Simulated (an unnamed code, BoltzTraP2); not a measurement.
## Carriers in CdBr2

Aim: where do the bands of CdBr2 have their extrema, how heavy are electrons and holes, and what Seebeck coefficient follows?

Calculated with the unnamed code; DFT LDA, scalar-relativistic, plane waves, PAW.

The database entry behind the starting cell has ideal inner coordinates that were not refined, so it need not match the best structure at ambient conditions.

## (1) Set-up

It takes space group R-3m (No. 166, trigonal). Conventional cell: a = 3.950 Å, b = 3.950 Å, c = 18.670 Å, α = 90.00°, β = 90.00°, γ = 120.00°. Nearest to Cd lie 6 Br at 2.76 Å. Br has 3 Cd at 2.76 Å nearest. Farther neighbours and most contacts between anions are not listed.

## (2) A first look on a coarse mesh

A coarse mesh with broad smearing shows cheaply whether there is a gap and how far the cell is from rest. The later settings follow from it.

Contents of input.yaml:

```yaml
crystal:
  lattice:
    - [1.975, 1.140267, 6.223333]
    - [-1.975, 1.140267, 6.223333]
    - [0.0, -2.280534, 6.223333]
  atoms:
    - { symbol: Cd, position: [1.0, 0.0, 0.0] }
    - { symbol: Br, position: [0.25, 0.25, 0.25] }
    - { symbol: Br, position: [0.75, 0.75, 0.75] }
kpoints:
  mp_grid: { grid: [6, 6, 6] }
hamiltonian:
  xc: lda
scf:
  occupations: { method: gaussian, width: 0.1 }
output:
  forces: true
  stress: true
  eigenvalues: true
```

On the command line:

```sh
$ dft run input.yaml --threads 2 --pin off --max-ram 5120MiB --backend cpu --events-out ev --progress --plain --runs-dir out
```

Numbers of over 12 decimals in the logs are rounded to 6 here.

The log of the run:

```text
basis.fft_grid_basis auto: the FFT boxes are laid along the combinations [[1, 0, -1], [0, 1, -1], [0, 0, 1]] of the cell's own vectors, 3.950, 3.950 and 6.628 Å long. The dense box has 27×27×45 points. Along the cell's own vectors, as sized, it would have 45×45×45, 2.78 times as many. Of the 12 symmetry operations that the crystal satisfies within crystal.symmetry.tolerance (time reversal apart; of a slab, those that [...]
Engine: dft, x86_64-unknown-linux-gnu
Pseudopotentials: kind: paw
Pseudopotential: Cd, paw, valence charge 20, recommended cutoff 420 eV (normal), Cd.paw
Pseudopotential: Br, paw, valence charge 7, recommended cutoff 420 eV (normal), Br.paw
Functional definition: SPW92
  exchange = slater_x
  correlation = pw_c
Crystal: 3 atoms, lattice volume = 84.091 Å³
Basis set: ecut = 420 eV, 1671 PW (Γ), FFT grids on a1−a3, a2−a3, a3
Bands: 21, of which v1, the nominal top of the filled ones, is band 17 counted from 1 (16 counted from 0)
Symmetry: 12 space group operations
Space group: R-3m (ITA 166), of the structure as read, at distance tolerance 4.4e-5 Å
k-points: 32 of 216
Non-local potential: Cd, projectors of the file, l = 0: 3, l = 1: 2, l = 2: 2, l = 3: 1
Non-local potential: Br, projectors of the file, l = 0: 2, l = 1: 2, l = 2: 2
PAW form: soft (Blöchl's): semilocal exchange-correlation on the pseudo side does not see the compensation charge
PAW frozen core: Cd, regenerated for the run's functional, and the local potential with it (the file was generated under x = pbe(κ = 0.804, μ = 0.219515), c = pbe(β = 0.066725))
PAW frozen core: Br, regenerated for the run's functional, and the local potential with it (the file was generated under x = pbe(κ = 0.804, μ = 0.219515), c = pbe(β = 0.066725))
PAW one-centre angular grid: Cd, 590 points (default); XC on 64 Gauss nodes
PAW one-centre angular grid: Br, 110 points (default); XC on 64 Gauss nodes
Initial density: superposition of atomic densities (neutral atoms: chi_scale 0, normalization atom), corrected by the library's trained network
Initial wavefunctions: pseudopotential atomic-orbital guess
Functional: x = slater, c = lda
SCF iter   1: F=—  HF=-13508.065327 eV  |F-HF|=—  |Δ(HF+E_count)|=         —  Δρ=6.57e-3  dr2=2.55e-2  ethr=1.77e-3  ⟨swp⟩=5.8  Hψ=3179  notcnv=0
preconditioner: auto → Resta (q_TF=auto, 2.346 Å⁻¹)  ε∞=4.0  [insulator: Δε(μ)=2.520 eV  Ē_g=11.924 eV  σ=0.100 eV  W_gap=1.00  n_scr=22 (ndim 8)  ℏωp=20.6 eV  f_vac=0.079  D(μ)=0.00/eV (n_scr^D=0)  ε∞_Penn≈4.0]
SCF iter   2: F=—  HF=-13508.058909 eV  |F-HF|=—  |Δ(HF+E_count)|=   6.42e-3  Δρ=2.77e-3  dr2=4.93e-3  ethr=7.49e-5  ⟨swp⟩=2.6  Hψ=1401  notcnv=0
SCF iter   3: F=—  HF=-13508.057799 eV  |F-HF|=—  |Δ(HF+E_count)|=   1.11e-3  Δρ=8.83e-4  dr2=4.49e-4  ethr=1.45e-5  ⟨swp⟩=1.4  Hψ=730  notcnv=0
SCF iter   4: F=—  HF=-13508.057752 eV  |F-HF|=—  |Δ(HF+E_count)|=   4.77e-5  Δρ=1.58e-4  dr2=2.17e-5  ethr=1.32e-6  ⟨swp⟩=2.4  Hψ=1024  notcnv=0
SCF iter   5: F=—  HF=-13508.057741 eV  |F-HF|=—  |Δ(HF+E_count)|=   1.12e-5  Δρ=3.49e-5  dr2=1.21e-6  ethr=6.39e-8  ⟨swp⟩=2.1  Hψ=1022  notcnv=0
SCF iter   6: F=—  HF=-13508.057741 eV  |F-HF|=—  |Δ(HF+E_count)|=   2.02e-7  Δρ=1.50e-5  dr2=2.54e-7  ethr=3.57e-9  ⟨swp⟩=2.4  Hψ=1251  notcnv=0
SCF iter   7: F=-13508.057741 eV  HF=-13508.057741 eV  |F-HF|=1.04e-9  |Δ(HF+E_count)|=   4.62e-8  Δρ=1.75e-6  dr2=6.51e-9  ethr=2.94e-10  ⟨swp⟩=5.5  Hψ=2703  notcnv=0
SCF 1 converged in 7 iterations: F = -13508.057741 eV  dr2 = 6.51e-9
  greatest PAW one-centre occupation: 1.000 electrons in one spin orbital (limit 2), on the Cd atom at site 0 (counted from 0), in its partial waves of l = 0
SCF converged after 7 iterations
Free energy (F): -13508.057741 eV
Harris-Foulkes:  -13508.057741 eV  (|F-HF|=1.04e-9)
Internal energy: -13508.057741 eV  (E = F + TS)
E sigma→0 (E₀):  -13508.057741 eV
Fermi energy:    5.617846 eV
--- Per-component energies (eV) ---
  E_band       = -566.215318
  E_kinetic    = 772.325694
  E_local      = -5138.811509  (includes V_loc(G=0)·N_el)
  E_nonlocal   = 185.955568
  E_hartree    = 2306.124604
  E_xc         = -696.949524
  E_vxc        = -429.829990  (∫ρ·V_xc dr)
  E_paw        = -8270.416071  (= ΣΔE_a)
  E_vpaw       = -568.106759  (= ΣTr[D̂ρ^β])
  E_aug_tail   = 0.000010  (compensation charges beyond the density's cutoff)
  E_ewald      = -2667.466104
  E_core_change = 1.179591  (= ΣΔE_core)
  E_smearing   = -0.000000  (= −TS)
  E_closure    = 0.000000  (closes the sum)
  Σ components = -13508.057741   (vs F -13508.057741, Δ=0.00e0)
--- Forces (eV/Å), atoms counted from 1 ---
  atom   1  Cd    -0.00000000     0.00000000    -0.00000000
  atom   2  Br    -0.00000000     0.00000000     0.16120522
  atom   3  Br     0.00000000    -0.00000000    -0.16120522
  max |Σ_I F_I| component: 2.78e-17 eV/Å
--- Stress (GPa, compression-positive) ---
       -1.384428       0.000000       0.000000
        0.000000      -1.384428       0.000000
        0.000000       0.000000      -1.339871
  P = ⅓ Tr σ = -1.3696 GPa (-13.696 kbar)
--- Band table (eV; the first three rows and the last of 32) ---
  k-point 0: bands = [... 13 lower, 3.8279, 4.1121, 4.1501, 4.1501, 6.8898, 9.3720, 12.1331, 12.1331]
  k-point 1: bands = [... 13 lower, 3.3546, 3.5776, 4.0845, 4.1192, 7.9224, 10.2553, 11.2409, 12.5814]
  k-point 2: bands = [... 13 lower, 2.4318, 3.1099, 3.8118, 3.9675, 8.4438, 10.5035, 12.2829, 13.1365]
  k-point 31: bands = [... 13 lower, 3.6810, 3.6810, 4.2909, 4.2909, 8.3093, 9.4057, 12.4001, 12.4001]
```

Elapsed: 2.4 s, on 2 threads of Intel Xeon Platinum 8488C (Sapphire Rapids), shared host; peak memory 0.4 GiB.

This step gave:

* free energy: -13508.0577 eV
* pressure: -1.370 GPa
* energy per atom: -4502.6859 eV
* volume per atom: 28.03 Å³
* VBM k: 0, 0.1667, -0.1667
* CBM k: 0, 0, 0
* gap on the ground-state mesh: 2.551 eV
* direct gap on the ground-state mesh: 2.740 eV

Force by atom:

```
atom  x (eV/Å)  y (eV/Å)  z (eV/Å)   size
 Cd1     0.000     0.000     0.000  0.000
 Br2     0.000     0.000     0.161  0.161
 Br3     0.000     0.000    -0.161  0.161
```

The cell starts stretched (-1.4 GPa), and the mesh shows a gap of 2.55 eV.

## (3) Relaxation

Band edges move by tens of meV for each per cent of volume, so cell and ions are relaxed before anything is read from the bands.

input.yaml, the sections that differ from step 2:

```yaml
kpoints:
  mp_grid: { grid: [9, 9, 9] }
scf:
  occupations: { method: gaussian, width: 0.02 }
output:
  forces: true
  stress: true
  eigenvalues: true
  write_density: true
  write_potential: true
  elf: true
  volumetric_format: npy
relax:
  adjacent_minimum: "off"
  f_tol: 0.005
  max_steps: 80
  cell: { stress_tol: 0.05 }
# crystal, hamiltonian: as in step 2
```

The log of the run:

```text
[...]
Crystal: 3 atoms, lattice volume = 84.091 Å³
Basis set: ecut = 420 eV, 1671 PW (Γ), FFT grids on a1−a2, a2, −a2+a3
Bands: 21, of which v1, the nominal top of the filled ones, is band 17 counted from 1 (16 counted from 0)
Symmetry: 12 space group operations
[...]
k-points: 85 of 729
[...]
SCF iter   1: F=—  HF=-13508.065793 eV  |F-HF|=—  |Δ(HF+E_count)|=         —  Δρ=6.59e-3  dr2=2.55e-2  ethr=1.77e-3  ⟨swp⟩=6.4  Hψ=8858  notcnv=0
[...]
SCF iter   7: F=-13508.058355 eV  HF=-13508.058355 eV  |F-HF|=3.58e-8  |Δ(HF+E_count)|=   1.07e-7  Δρ=5.76e-6  dr2=5.72e-8  ethr=2.94e-10  ⟨swp⟩=7.3  Hψ=12925  notcnv=0
SCF 1 converged in 7 iterations: F = -13508.058355 eV  dr2 = 5.72e-8
[...]
relax step   1: F+E_penalty+E_count = -13508.05835457 eV  Δ(F+E_penalty+E_count) = +0.000e0 eV  max|allowed force component| = 1.611e-1 eV/Å  Δτ_max = 0.0000 Å  P = -1.375 GPa  Ω = 84.091 Å³  (7 SCF iters, dr2 threshold 1.00e-7 eV, accepted)
Crystal: 3 atoms, lattice volume = 81.284 Å³
Basis set: ecut = 420 eV, 1623 PW (Γ), FFT grids on a1−a2, a2, −a2+a3
[...]
iter 1 solved again at ethr=1.06e-5 eV; its pass at ethr=3.10e-3 eV (dr2=3.60e-3 eV) is discarded
[...]
SCF iter   5: F=-13508.066777 eV  HF=-13508.066777 eV  |F-HF|=6.56e-8  |Δ(HF+E_count)|=   3.28e-7  Δρ=1.66e-5  dr2=2.00e-7  ethr=8.82e-10  ⟨swp⟩=12.2  Hψ=15382  notcnv=0
SCF 2 converged in 5 iterations: F = -13508.066777 eV  dr2 = 2.00e-7
relax step   2: F+E_penalty+E_count = -13508.06677675 eV  Δ(F+E_penalty+E_count) = -8.422e-3 eV  max|allowed force component| = 1.383e-1 eV/Å  Δτ_max = 0.0119 Å  P = +0.585 GPa  Ω = 81.284 Å³  energy of the carried Pulay correction = +5.121e-4 eV  (5 SCF iters, dr2 threshold 3.00e-7 eV, accepted)
Crystal: 3 atoms, lattice volume = 80.705 Å³
Basis set: ecut = 420 eV, 1575 PW (Γ), FFT grids on a1−a2, a2, −a2+a3
[...]
SCF iter   5: F=-13508.069476 eV  HF=-13508.069476 eV  |F-HF|=1.20e-7  |Δ(HF+E_count)|=   3.41e-7  Δρ=1.82e-5  dr2=2.22e-7  ethr=8.82e-10  ⟨swp⟩=9.2  Hψ=15700  notcnv=0
SCF 3 converged in 5 iterations: F = -13508.069476 eV  dr2 = 2.22e-7
relax step   3: F+E_penalty+E_count = -13508.06947610 eV  Δ(F+E_penalty+E_count) = -2.699e-3 eV  max|allowed force component| = 3.418e-2 eV/Å  Δτ_max = 0.0345 Å  P = +0.027 GPa  Ω = 80.705 Å³  energy of the carried Pulay correction = +6.199e-4 eV  (5 SCF iters, dr2 threshold 3.00e-7 eV, accepted)
[...]
relax step   4: F+E_penalty+E_count = -13508.06987413 eV  Δ(F+E_penalty+E_count) = -3.980e-4 eV  max|allowed force component| = 1.993e-3 eV/Å  Δτ_max = 0.0114 Å  P = -0.021 GPa  Ω = 81.240 Å³  energy of the carried Pulay correction = +5.203e-4 eV  (5 SCF iters, dr2 threshold 7.30e-8 eV, accepted)
[...]
relax step   5: F+E_penalty+E_count = -13508.06993833 eV  Δ(F+E_penalty+E_count) = -6.421e-5 eV  max|allowed force component| = 1.508e-3 eV/Å  Δτ_max = 0.0011 Å  P = +0.003 GPa  Ω = 81.146 Å³  energy of the carried Pulay correction = +5.377e-4 eV  (4 SCF iters, dr2 threshold 1.50e-8 eV, accepted)
[...]
SCF iter   5: F=-13508.069372 eV  HF=-13508.069372 eV  |F-HF|=7.28e-12  |Δ(HF+E_count)|=  3.27e-11  Δρ=9.09e-8  dr2=7.61e-12  ethr=1.00e-12  ⟨swp⟩=7.1  Hψ=9087  notcnv=0
SCF 6 converged in 5 iterations: F = -13508.069372 eV  dr2 = 7.61e-12
relax step   6: F+E_penalty+E_count = -13508.06937215 eV  Δ(F+E_penalty+E_count) = +5.662e-4 eV  max|allowed force component| = 1.526e-3 eV/Å  Δτ_max = 0.0000 Å  P = +0.006 GPa  Ω = 81.146 Å³  stress off target by 2.35e-2 GPa  SCF on the basis re-selected at this cell (its energy is not comparable with the rows above)  (5 SCF iters)
basis re-selected at this cell: Δ(F+E_penalty+E_count) = +5.662e-4 eV, ΔP = +0.003 GPa vs the last step (what re-selecting the basis moved, of the pressure what is left beyond the Pulay correction that the steps carried, after the strain that the cell walked since its last selection, with what the two solves' SCF thresholds leave and, on support functions, any second-order correction that the steps lacked; it is no m [...]
SCF converged after 5 iterations
Free energy (F): -13508.069372 eV
[...]
Internal energy: -13508.069372 eV  (E = F + TS)
E sigma→0 (E₀):  -13508.069372 eV
Fermi energy:    6.119865 eV
[...]
--- Forces (eV/Å), atoms counted from 1 ---
  atom   1  Cd     0.00000000     0.00000000     0.00000000
  atom   2  Br     0.00000000     0.00000000    -0.00152559
  atom   3  Br    -0.00000000    -0.00000000     0.00152559
  max |Σ_I F_I| component: 2.17e-19 eV/Å
--- Stress (GPa, compression-positive) ---
        0.020610       0.000000       0.000000
        0.000000       0.020610      -0.000000
        0.000000      -0.000000      -0.023482
  P = ⅓ Tr σ = 0.0059 GPa (0.059 kbar)
--- Band table (eV; the first three rows and the last of 85) ---
  k-point 0: bands = [... 13 lower, 4.2582, 4.5720, 4.5998, 4.5998, 7.4304, 9.8125, 12.6123, 12.6123]
  k-point 1: bands = [... 13 lower, 4.1376, 4.1414, 4.5614, 4.6279, 8.0204, 10.3195, 11.9937, 12.8476]
  k-point 2: bands = [... 13 lower, 3.3309, 3.8375, 4.4785, 4.5070, 8.8934, 10.8554, 11.9967, 13.3502]
  k-point 84: bands = [... 13 lower, 3.8366, 3.9555, 4.4357, 4.7492, 9.0897, 10.4366, 12.5737, 13.0773]
--- Relaxed structure (5 steps of the walk, 5 accepted, 1 SCFs on fresh bases) ---
  F+E_penalty+E_count = -13508.06937215 eV   max|allowed force component| = 1.526e-3 eV/Å   (the final SCF, on the basis selected at the relaxed cell)
  cell:  # Å, volume = 81.1465 Å³
    - [1.955424, 1.128964, 6.126287]
    - [-1.955424, 1.128964, 6.126287]
    - [0, -2.257929, 6.126287]
  atoms:
    - { symbol: Cd, position: [1.0, -5.551115123125783e-17, 0.0] }
    - { symbol: Br, position: [0.249339, 0.249339, 0.249339] }
    - { symbol: Br, position: [0.750661, 0.750661, 0.750661] }
```

Wall time 21 s (2 threads); peak memory 0.5 GiB.

Step by step:

```
step  energy less that of the first step (eV)  largest force component (eV/Å)  pressure (GPa)  volume (Å³)
   1                                   0.0000                          0.1611           -1.37        84.09
   2                                  -0.0084                          0.1383            0.59        81.28
   3                                  -0.0111                          0.0342            0.03        80.71
   4                                  -0.0115                          0.0020           -0.02        81.24
   5                                  -0.0116                          0.0015            0.00        81.15
  6*                                  -0.0110                          0.0015            0.01        81.15
```

Relaxation steps marked * repeat the geometry before them on a plane-wave basis chosen anew for their cell, so energy and pressure can jump there.

The run keeps the 12 symmetry operations that it works with, so distortions that break them were not tested.

```
conventional cell, symmetrised  before   after  change
                         a (Å)   3.950   3.911  -1.0 %
                         b (Å)   3.950   3.911  -1.0 %
                         c (Å)  18.670  18.379  -1.6 %
              volume (Å³/atom)   28.03   27.05  -3.5 %
```

The atoms that moved most (Å, as changes of fractional coordinates times the final cell):

```
atom     dx     dy      dz  length
 Br3  0.000  0.000   0.012   0.012
 Br2  0.000  0.000  -0.012   0.012
```

Final coordinates:

```cif
data_structure
_symmetry_space_group_name_H-M 'P 1'
_symmetry_Int_Tables_number 1
_cell_length_a 6.5291
_cell_length_b 6.5291
_cell_length_c 6.5291
_cell_angle_alpha 34.854
_cell_angle_beta 34.854
_cell_angle_gamma 34.854
_cell_volume 81.15
loop_
_atom_site_label
_atom_site_type_symbol
_atom_site_fract_x
_atom_site_fract_y
_atom_site_fract_z
_atom_site_occupancy
Cd1 Cd 0.00000 0.00000 0.00000 1
Br2 Br 0.24934 0.24934 0.24934 1
Br3 Br 0.75066 0.75066 0.75066 1
```

Numbers from this step:

* free energy: -13508.0694 eV
* pressure: 0.005913 GPa
* energy per atom: -4502.6898 eV
* volume per atom: 27.05 Å³
* VBM k: 0.1111, 0.2222, -0.1111
* gap on the ground-state mesh: 2.621 eV
* direct gap on the ground-state mesh: 2.831 eV

ELF in the ac plane of the conventional cell at fractional y = 0.000, with atoms of Cd and Br within 0.2 Å of it. It is the smooth field of the valence electrons, not physical close to the nuclei.

Ten even steps from '0' (0.01) to '9' (0.85), each cell a mean:
```
76421233221356
11124788763111
00125788864100
21101233210011
99863100025789
24898410269973
46996311147985
66532111112456
00011222221100
00125677764200
00035788764200
00001122211000
00012333321000
00136788875200
00024566653100
11111111111111
87642111113578
24897310258973
46997410259985
88642000013578
00001345421000
00136788874200
22124677753222
86421122212357
```
Columns run along a (3.9 Å), rows up along c (18.4 Å), edges of the conventional cell, whose origin can differ from the input's. Atoms in or near the plane, at fractional coordinates: Cd at (0.00, 0.00), Br at (0.00, 0.25), Br at (0.00, 0.75).

Electrostatic potential energy in the ac plane of the conventional cell at fractional y = 0.000, with atoms of Cd and Br within 0.2 Å of it. With pseudopotentials it is smooth inside the atoms' cores, unlike the true potential.

Values in eV, 24 rows by 14 columns, each cell a mean:
```
-22 -19 -13  -4   5   8   9   9   9   7   2  -8 -16 -21
  2   4   6   8   8   7   7   6   7   8   8   7   5   3
 11  11  11  10  10   9   8   7   8   9  10  11  11  11
 11  11  11  11  11  11  11  11  11  11  11  11  11  11
 -3   1   6   9  11  11  12  12  11  11  10   8   4  -1
-52 -49 -34  -4   7  10  11  11  10   9   5 -16 -42 -51
-46 -40 -23   0   7   8   9   8   8   8   5  -9 -32 -43
  5   6   7   8   7   6   4   3   5   6   7   8   7   6
 10  10  10   9   7   6   5   4   5   7   8   9  10  10
 11  11  10  10   9   7   6   5   6   8   9  10  11  11
 11  11  11  11  10   9   8   7   8   9  10  11  11  11
 12  12  12  12  11  11  11  11  11  11  11  12  12  12
 12  12  12  11  11  11  10  10  11  11  11  11  12  12
 11  11  11  10   9   8   7   6   7   9  10  11  11  11
 11  11  10  10   8   7   6   5   6   8   9  10  11  11
 10  10  10   9   7   5   4   3   4   6   8   9  10  10
 -2   1   5   7   7   6   5   5   5   7   7   7   4  -1
-52 -48 -33  -4   6   9   9   9   9   8   4 -15 -41 -51
-46 -41 -24   0   8  10  11  11  11   9   6  -9 -33 -44
  5   7   9  10  11  11  12  12  12  11  11  10   8   6
 11  11  11  11  11  11  11  10  11  11  11  11  11  11
 10  10  10  10   9   8   7   6   7   8  10  10  10  10
 -3  -1   3   6   8   8   7   7   7   8   7   5   1  -2
-26 -22 -16  -6   4   8   9   9   9   7   1 -11 -18 -24
```
Columns run along a (3.9 Å; values clipped at the 3rd and 97th percentile), rows up along c (18.4 Å), edges of the conventional cell, whose origin can differ from the input's. Atoms in or near the plane, at fractional coordinates: Cd at (0.00, 0.00), Br at (0.00, 0.25), Br at (0.00, 0.75).

Valence density in the ac plane of the conventional cell at fractional y = 0.000, with atoms of Cd and Br within 0.2 Å of it. It is the smooth field of the valence electrons, not physical close to the nuclei.

Ten steps, logarithmic in the rise over the least value, from '0' (0 e/Å³) to '9' (16 e/Å³), each cell a mean:
```
98631111112478
22111122211112
00001111110000
00000000000000
32210000001123
34432100012343
34432100112344
22111111111122
00001122111000
00001222211000
00001112110000
00000000000000
00000000000000
00001122211000
00001122211000
00001122111000
32211111111223
34432100112343
34431000012344
22110000000112
00000000000000
00001122111000
33211122111123
99631111112579
```
Columns run along a (3.9 Å), rows up along c (18.4 Å), edges of the conventional cell, whose origin can differ from the input's. Atoms in or near the plane, at fractional coordinates: Cd at (0.00, 0.00), Br at (0.00, 0.25), Br at (0.00, 0.75).

[end of part 1 of 4]

[Launcher and loader lines and one remark on files are left out of these logs.]

[Logs are printed without paths, hosts, clocks, repeated set-up lines and the standing remarks that a program may print on its own settings, such as how far it seeks lower states.]

[Hosts, paths, dates, database ids (printed as entryN), source tags and the programs' standing remarks are cut or masked in the printed files.]
